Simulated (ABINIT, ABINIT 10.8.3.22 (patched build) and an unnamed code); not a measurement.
**Li2O (Fm-3m): one GW calculation in two programs**

At matched settings, how closely do two programs agree for Li2O (Fm-3m)?

Main program and level: ABINIT 10.8.3.22 (patched build) and the unnamed code; LDA and many-body steps on it, plane waves.

## (1) The starting structure

It takes space group Fm-3m (No. 225, cubic). Conventional cell: a = 4.610 Å, b = 4.610 Å, c = 4.610 Å, α = 90.00°, β = 90.00°, γ = 90.00°. Li has 4 O at 2.00 Å nearest. Nearest to O lie 8 Li at 2.00 Å. Farther neighbours and most contacts between anions are not listed.

As a file:

```cif
data_structure
_symmetry_space_group_name_H-M 'Fm-3m'
_symmetry_Int_Tables_number 225
_cell_length_a 4.6100
_cell_length_b 4.6100
_cell_length_c 4.6100
_cell_angle_alpha 90.000
_cell_angle_beta 90.000
_cell_angle_gamma 90.000
_cell_volume 97.97
loop_
_atom_site_label
_atom_site_type_symbol
_atom_site_symmetry_multiplicity
_atom_site_Wyckoff_symbol
_atom_site_fract_x
_atom_site_fract_y
_atom_site_fract_z
_atom_site_occupancy
Li1 Li 8 c 0.25000 0.75000 0.75000 1
O1 O 4 a 0.00000 0.00000 0.00000 1
```

The cell and positions come from the Crystallography Open Database and are kept as given unless a step says otherwise.

## (2) Empty states on the mesh, 4×4×4 mesh, 85 bands

This step: ABINIT 10.8.3.22 (patched build); DFT, LDA, plane waves, norm-conserving pseudopotentials.

The sums over transitions need many empty states on a uniform mesh; this step solves for them.

run.abi reads:

```
acell 3*1.0 Angstrom
rprim 
  0.000000000000 2.305000000000 2.305000000000
  2.305000000000 0.000000000000 2.305000000000
  2.305000000000 2.305000000000 0.000000000000
ntypat 2
znucl 3 8
natom 3
typat 1 1 2
xred 
  0.250000000000 0.250000000000 0.250000000000
  0.750000000000 0.750000000000 0.750000000000
  0.000000000000 0.000000000000 0.000000000000
pp_dirpath "pseudos"
pseudos "Li.upf, O.upf"
ecut 36
ngkpt 4 4 4
nshiftk 1
shiftk 0 0 0
kptopt 1
chksymbreak 0
iscf -2
irdden 1
istwfk *1
nband 85
nbdbuf 6
tolwfr 1e-09
nstep 60
prtvol 0
indata_prefix "in"
outdata_prefix "out"
tmpdata_prefix "tmp"
```

Launch:

```sh
$ abinit run.abi > log
```

Numbers of over 12 decimals in the logs are rounded to 6 here.

The program printed:

```text
.Version 10.8.3.22 of ABINIT. v10.8.2 released Aug 2026.

 Symmetries : space group Fm -3 m (#225); Bravais cF (face-center cubic)
[... echo of the input left out ...]
== DATASET  1 ==================================================================
-   mpi_nproc: 1, omp_nthreads: -1 (-1 if OMP is not activated)

--- !DatasetInfo
iteration_state: {dtset: 1, }
dimensions: {natom: 3, nkpt: 8, mband: 85, nsppol: 1, nspinor: 1, nspden: 1, mpw: 1724, }
cutoff_energies: {ecut:  36.0, pawecutdg:  -1.0, }
[...]
3.77646    3.77646    3.86416    3.86416    3.86416    4.15636    4.15636    4.15636
   4.18304    4.44255    4.44255    4.52876    4.52876    4.52876    4.53340    4.53340
   4.53340    4.59619    4.59619    4.59620    4.60237
 prteigrs : prtvol=0 or 1, do not print more k-points.

== END DATASET(S) ==============================================================
================================================================================

 -outvars: echo values of variables after computation  --------
            nband          85
             nkpt           8
          spgroup         225
 [... the other variables as echoed above ...]

 Calculation completed.
```

Elapsed: 22 s, on 1 MPI rank of Intel Xeon Platinum 8375C at 2.90GHz (Ice Lake), shared host; peak memory 0.07 GiB.

Numbers from this step:

```yaml
gap: 4.840 eV
k_of_the_valence_top: 0, 0, 0
k_of_the_conduction_bottom: 0.5, 0.5, 0
least_direct_gap: 5.306 eV
k_points_computed: 8
lowest_point_of_the_top_converged_band_above_the_valence_top: 109.9971 eV
```

On this mesh the gap is 4.840 eV.

The density comes from a self-consistent run that is not shown.

## (3) Screening, 4×4×4 mesh, 35 bands, screening to 141.5 eV

The RPA dielectric matrix is built and inverted for each q.

This step: RPA screening on LDA, plane waves, norm-conserving pseudopotentials.

Edit run.abi of step 2 so:

```diff
@@ -21,10 +21,11 @@
 chksymbreak 0
-iscf -2
-irdden 1
 istwfk *1
-nband 85
-nbdbuf 6
-tolwfr 1e-09
-nstep 60
-prtvol 0
+occopt 1
+irdwfk 1
+optdriver 3
+nband 35
+ecuteps 5.2
+inclvkb 2
+awtr 1
+symchi 1
 indata_prefix "in"
```

Launch:

```sh
$ abinit run.abi > log
```

The program printed:

```text
.Version 10.8.3.22 of ABINIT. v10.8.2 released Aug 2026.

 Symmetries : space group Fm -3 m (#225); Bravais cF (face-center cubic)
[... echo of the input left out ...]
== DATASET  1 ==================================================================
-   mpi_nproc: 1, omp_nthreads: -1 (-1 if OMP is not activated)

--- !DatasetInfo
iteration_state: {dtset: 1, }
dimensions: {natom: 3, nkpt: 8, mband: 35, nsppol: 1, nspinor: 1, nspden: 1, mpw: 1724, }
cutoff_energies: {ecut:  36.0, pawecutdg:  -1.0, }
electrons: {nelect:   1.20000000E+01, charge:   0.00000000E+00, occopt:   1.00000000E+00, tsmear:   1.00000000E-02, }

 SCREENING: Calculation of the susceptibility and dielectric matrices

 Based on a program developped by R.W. Godby, V. Olevano, G. Onida, and L. Reining.
 Incorporated in ABINIT by V. Olevano, G.-M. Rignanese, and M. Torrent.
.Using double precision arithmetic ; gwpc =  8

[... cell and pseudopotentials left out ...]
--------------------------------------------------------------------------------

 ==== K-mesh for the wavefunctions ====
 Number of points in the irreducible wedge :     8
[... list of points left out ...]
 Together with 48 symmetry operations and time-reversal symmetry
 yields    64 points in the full Brillouin Zone.

 ==== Q-mesh for the screening function ====
 Number of points in the irreducible wedge :     8
[... list of points left out ...]
 Together with 48 symmetry operations and time-reversal symmetry
 yields    64 points in the full Brillouin Zone.

 setmesh: FFT mesh size selected  =    24x   24x   24
          total number of points  =        13824

 vcoul_init : cutoff-mode = AUXILIARY_FUNCTION
 q-points for optical limit:   1
     1)      0.000010    0.000020    0.000030

- screening: taking advantage of time-reversal symmetry
- Maximum band index for partially occupied states nbvw = 6
- Remaining bands to be divided among processors   nbcw = 29
- Number of bands treated by each node ~29

 Number of electrons calculated from density =   12.0000; Expected =   12.0000
 average of density, n =  0.072601
 r_s =    1.4870
 omega_plasma =   25.9912 [eV]

 calculating chi0 at frequencies [eV] :
  1    0.000000E+00    0.000000E+00
  2    0.000000E+00    2.599121E+01

--------------------------------------------------------------------------------
  q-point number  1        q = ( 0.000000, 0.000000, 0.000000) [r.l.u.]
--------------------------------------------------------------------------------
[... chi0 elements left out ...]
 For q-point:  0.000010 0.000020 0.000030
  dielectric constant =   2.8325
  dielectric constant without local fields =   3.0831

  Average fulfillment of the sum rule on Im[epsilon] for q-point    1 :     48.61  [%]
[... wings left out ...]
  q-point number  2        q = ( 0.250000, 0.000000, 0.000000) [r.l.u.]
--------------------------------------------------------------------------------
[... chi0 elements left out ...]
  Average fulfillment of the sum rule on Im[epsilon] for q-point    2 :     68.05  [%]

 [... 6 further q-points ...]
```

The job ended after 6.5 s (1 MPI rank; peak memory 0.13 GiB).

This step gave:

| Item | Value |
| --- | --- |
| ε∞ with local fields, on this mesh, along the program's q direction | 2.833 |
| the same without local fields | 3.083 |
| plasma frequency | 25.99 eV |
| plane waves in the screening matrix | 89 |

Local fields lower ε∞ by 8 %. On a Γ-centred mesh this coarse the value itself is usually too large, while a short band sum pulls it down.

## (4) ABINIT, norm-conserving, Godby-Needs plasmon pole

The self-energy is evaluated for the states that the input lists, and the levels follow from it, in one-shot runs by the linearised quasiparticle equation.

This step: G0W0 on LDA, plane waves, norm-conserving pseudopotentials.

Edit run.abi of step 3 so:

```diff
@@ -24,8 +24,17 @@
 irdwfk 1
-optdriver 3
+optdriver 4
 nband 35
+gwcalctyp 0
+ecutsigx 36
+symsigma 1
+nkptgw 2
+kptgw 
+  0.0000000000 0.0000000000 0.0000000000
+  0.5000000000 0.5000000000 0.0000000000
+bdgw 
+  4 10
+  5 9
 ecuteps 5.2
-inclvkb 2
-awtr 1
-symchi 1
+irdscr 1
+ppmodel 1
 indata_prefix "in"
```

Launch:

```sh
$ abinit run.abi > log
```

The program printed:

```text
.Version 10.8.3.22 of ABINIT. v10.8.2 released Aug 2026.

 Symmetries : space group Fm -3 m (#225); Bravais cF (face-center cubic)
[... echo of the input left out ...]
== DATASET  1 ==================================================================
-   mpi_nproc: 1, omp_nthreads: -1 (-1 if OMP is not activated)

--- !DatasetInfo
iteration_state: {dtset: 1, }
dimensions: {natom: 3, nkpt: 8, mband: 35, nsppol: 1, nspinor: 1, nspden: 1, mpw: 1724, }
cutoff_energies: {ecut:  36.0, pawecutdg:  -1.0, }
electrons: {nelect:   1.20000000E+01, charge:   0.00000000E+00, occopt:   1.00000000E+00, tsmear:   1.00000000E-02, }

 SIGMA: Calculation of the GW corrections

 Based on a program developped by R.W. Godby, V. Olevano, G. Onida, and L. Reining.
 Incorporated in ABINIT by V. Olevano, G.-M. Rignanese, and M. Torrent.
.Using double precision arithmetic ; gwpc =  8

[... cell and pseudopotentials left out ...]
--------------------------------------------------------------------------------

 ==== K-mesh for the wavefunctions ====
 Number of points in the irreducible wedge :     8
[... list of points left out ...]
 Together with 48 symmetry operations and time-reversal symmetry
 yields    64 points in the full Brillouin Zone.

 ==== Q-mesh for screening function ====
 Number of points in the irreducible wedge :     8
[... list of points left out ...]
 Together with 48 symmetry operations and time-reversal symmetry
 yields    64 points in the full Brillouin Zone.

 vcoul_init : cutoff-mode = AUXILIARY_FUNCTION
 q-points for optical limit:   1
     1)      0.000010    0.000020    0.000030
 setmesh: FFT mesh size selected  =    36x   36x   36
          total number of points  =        46656

 Number of electrons calculated from density =   12.0000; Expected =   12.0000
 average of density, n =  0.072601
 r_s =    1.4870
 omega_plasma =   25.9912 [eV]

 === KS Band Gaps ===
  >>>> For spin  1
   Minimum direct gap =   5.3066 [eV], located at k-point      :   0.0000  0.0000  0.0000
   Fundamental gap    =   4.8404 [eV], Top of valence bands at :   0.0000  0.0000  0.0000
                                       Bottom of conduction at :   0.5000  0.5000  0.0000
 SIGMA fundamental parameters:
 PLASMON POLE MODEL  1
 number of plane-waves for SigmaX                 1687
 number of plane-waves for SigmaC and W             89
 number of plane-waves for wavefunctions          1687
 number of bands                                    35
 number of independent spin polarizations            1
 number of spinorial components                      1
 number of k-points in IBZ                           8
 number of q-points in IBZ                           8
 number of symmetry operations                      48
 number of k-points in BZ                           64
 number of q-points in BZ                           64
 number of frequencies for dSigma/dE                 9
 frequency step for dSigma/dE [eV]                0.25
 number of omega for Sigma on real axis              0
 max omega for Sigma on real axis  [eV]           0.00
 zcut for avoiding poles [eV]                     0.10

 EPSILON^-1 parameters (SCR file):
 dimension of the eps^-1 matrix on file             89
 dimension of the eps^-1 matrix used                89
 number of plane-waves for wavefunctions          1687
 number of bands                                    35
 number of q-points in IBZ                           8
 number of frequencies                               2
 number of real frequencies                          1
 number of imag frequencies                          1

 matrix elements of self-energy operator (all in [eV])

 Perturbative Calculation

--- !SelfEnergy_ee
iteration_state: {dtset: 1, }
kpoint     : [   0.000,    0.000,    0.000, ]
spin       : 1
KS_gap     :    5.307
QP_gap     :    7.714
Delta_QP_KS:    2.408
data: !SigmaeeData |
     Band     E0 <VxcDFT>   SigX SigC(E0)      Z dSigC/dE  Sig(E)    E-E0       E
        4   0.575 -19.074 -24.686   4.251   0.790  -0.265 -20.149  -1.076  -0.500
        5   0.575 -19.074 -24.686   4.251   0.790  -0.265 -20.149  -1.076  -0.500
        6   0.575 -19.074 -24.686   4.251   0.790  -0.265 -20.149  -1.076  -0.500
        7   5.882 -10.964  -6.079  -3.312   0.847  -0.180  -9.632   1.332   7.214
        8  12.234  -9.780  -3.533  -3.784   0.858  -0.166  -7.667   2.113  14.347
        9  12.234  -9.780  -3.533  -3.784   0.858  -0.166  -7.667   2.113  14.347
[...]
--- !SelfEnergy_ee
iteration_state: {dtset: 1, }
kpoint     : [   0.500,    0.500,    0.000, ]
spin       : 1
KS_gap     :    6.272
QP_gap     :    8.888
Delta_QP_KS:    2.615
data: !SigmaeeData |
     Band     E0 <VxcDFT>   SigX SigC(E0)      Z dSigC/dE  Sig(E)    E-E0       E
[...]
7   5.416  -8.711  -3.876  -3.274   0.859  -0.164  -7.369   1.342   6.758
        8  13.891 -12.976  -5.959  -4.215   0.813  -0.230 -10.698   2.278  16.169
        9  13.891 -12.976  -5.959  -4.215   0.813  -0.230 -10.698   2.278  16.169

== END DATASET(S) ==============================================================
================================================================================

 -outvars: echo values of variables after computation  --------
           etotal      0.0000000000E+00
            nband          35
             nkpt           8
          spgroup         225
 [... the other variables as echoed above ...]

 Calculation completed.
```

Wall time 3.8 s (1 MPI rank); peak memory 0.14 GiB.

This step gave:

```yaml
g0w0_gap_on_the_points_computed: 7.258 eV
starting_gap_on_the_mesh: 4.840 eV
k_of_the_valence_top: 0, 0, 0
k_of_the_conduction_bottom: 0.5, 0.5, 0
z_at_the_valence_top: 0.79
z_at_the_conduction_bottom: 0.859
least_direct_g0w0_gap_on_the_computed_points: 7.714 eV
```

The gap on the mesh goes from 4.84 eV to 7.26 eV, a correction of +2.42 eV.

## (5) Screening, 4×4×4 mesh, 35 bands, screening to 141.5 eV

This step: RPA screening on LDA, plane waves, norm-conserving pseudopotentials.

Edit run.abi of step 4 so:

```diff
@@ -24,17 +24,14 @@
 irdwfk 1
-optdriver 4
+optdriver 3
 nband 35
-gwcalctyp 0
-ecutsigx 36
-symsigma 1
-nkptgw 2
-kptgw 
-  0.0000000000 0.0000000000 0.0000000000
-  0.5000000000 0.5000000000 0.0000000000
-bdgw 
-  4 10
-  5 9
 ecuteps 5.2
-irdscr 1
-ppmodel 1
+inclvkb 2
+awtr 1
+symchi 1
+gwcalctyp 2
+nfreqre 16
+freqremax 40 eV
+nfreqim 8
+spmeth 1
+nomegasf 120
 indata_prefix "in"
```

Launch:

```sh
$ abinit run.abi > log
```

The program printed:

```text
.Version 10.8.3.22 of ABINIT. v10.8.2 released Aug 2026.

 Symmetries : space group Fm -3 m (#225); Bravais cF (face-center cubic)
[... echo of the input left out ...]
== DATASET  1 ==================================================================
-   mpi_nproc: 1, omp_nthreads: -1 (-1 if OMP is not activated)

--- !DatasetInfo
iteration_state: {dtset: 1, }
dimensions: {natom: 3, nkpt: 8, mband: 35, nsppol: 1, nspinor: 1, nspden: 1, mpw: 1724, }
cutoff_energies: {ecut:  36.0, pawecutdg:  -1.0, }
electrons: {nelect:   1.20000000E+01, charge:   0.00000000E+00, occopt:   1.00000000E+00, tsmear:   1.00000000E-02, }

 SCREENING: Calculation of the susceptibility and dielectric matrices

 Based on a program developped by R.W. Godby, V. Olevano, G. Onida, and L. Reining.
 Incorporated in ABINIT by V. Olevano, G.-M. Rignanese, and M. Torrent.
.Using double precision arithmetic ; gwpc =  8

[... cell and pseudopotentials left out ...]
--------------------------------------------------------------------------------

 ==== K-mesh for the wavefunctions ====
 Number of points in the irreducible wedge :     8
[... list of points left out ...]
 Together with 48 symmetry operations and time-reversal symmetry
 yields    64 points in the full Brillouin Zone.

 ==== Q-mesh for the screening function ====
 Number of points in the irreducible wedge :     8
[... list of points left out ...]
 Together with 48 symmetry operations and time-reversal symmetry
 yields    64 points in the full Brillouin Zone.

 setmesh: FFT mesh size selected  =    24x   24x   24
          total number of points  =        13824

 vcoul_init : cutoff-mode = AUXILIARY_FUNCTION
 q-points for optical limit:   1
     1)      0.000010    0.000020    0.000030

- screening: taking advantage of time-reversal symmetry
- Maximum band index for partially occupied states nbvw = 6
- Remaining bands to be divided among processors   nbcw = 29
- Number of bands treated by each node ~29

 Number of electrons calculated from density =   12.0000; Expected =   12.0000
 average of density, n =  0.072601
 r_s =    1.4870
 omega_plasma =   25.9912 [eV]

 calculating chi0 at frequencies [eV] :
  1    0.000000E+00    0.000000E+00
  2    2.666667E+00    0.000000E+00
  3    5.333333E+00    0.000000E+00
[...]
23    0.000000E+00    6.619509E+01
 24    0.000000E+00    9.320341E+01

--------------------------------------------------------------------------------
  q-point number  1        q = ( 0.000000, 0.000000, 0.000000) [r.l.u.]
--------------------------------------------------------------------------------
[... chi0 elements left out ...]
  [... further frequencies ...]

 No. of calculated frequencies >  15, stop printing
 For q-point:  0.000010 0.000020 0.000030
  dielectric constant =   2.8369
  dielectric constant without local fields =   3.0884

  Average fulfillment of the sum rule on Im[epsilon] for q-point    1 :     48.61  [%]
[... wings left out ...]
  q-point number  2        q = ( 0.250000, 0.000000, 0.000000) [r.l.u.]
--------------------------------------------------------------------------------
[... chi0 elements left out ...]
  [... further frequencies ...]

 No. of calculated frequencies >  15, stop printing
  Average fulfillment of the sum rule on Im[epsilon] for q-point    2 :     68.05  [%]

 [... 6 further q-points ...]
```

Run time: 7.6 s. Hardware: 1 MPI rank; peak memory 0.15 GiB.

This step gave:

```yaml
eps_infinity_with_local_fields_on_this_mesh_along_the_program_s_q_direction: 2.837
the_same_without_local_fields: 3.088
plasma_frequency: 25.99 eV
plane_waves_in_the_screening_matrix: 89
```

(Part 1 of 2 ends here.)

[Paths, hosts, dates, memory and timing lines, banners, echoed tables and standing remarks are left out of the program output.]

[Logs are printed without paths, hosts, clocks, repeated set-up lines and the standing remarks that a program may print on its own settings, such as how far it seeks lower states.]

[Runs of the session that timed out or met a known fault of the program may be left out.]

[Hosts, paths, dates, database ids (printed as entryN), source tags and the programs' standing remarks are cut or masked in the printed files.]

[G0W0 gaps are taken among the corrected bands and points alone; a level outside them can change the order at an edge.]

[Where the unnamed code stands beside ABINIT at settings called matched, ABINIT's density can come from a denser mesh and the files from another edition; pairs whose starting gaps differed by over 0.03 eV were left out, so agreement reads better than it is.]
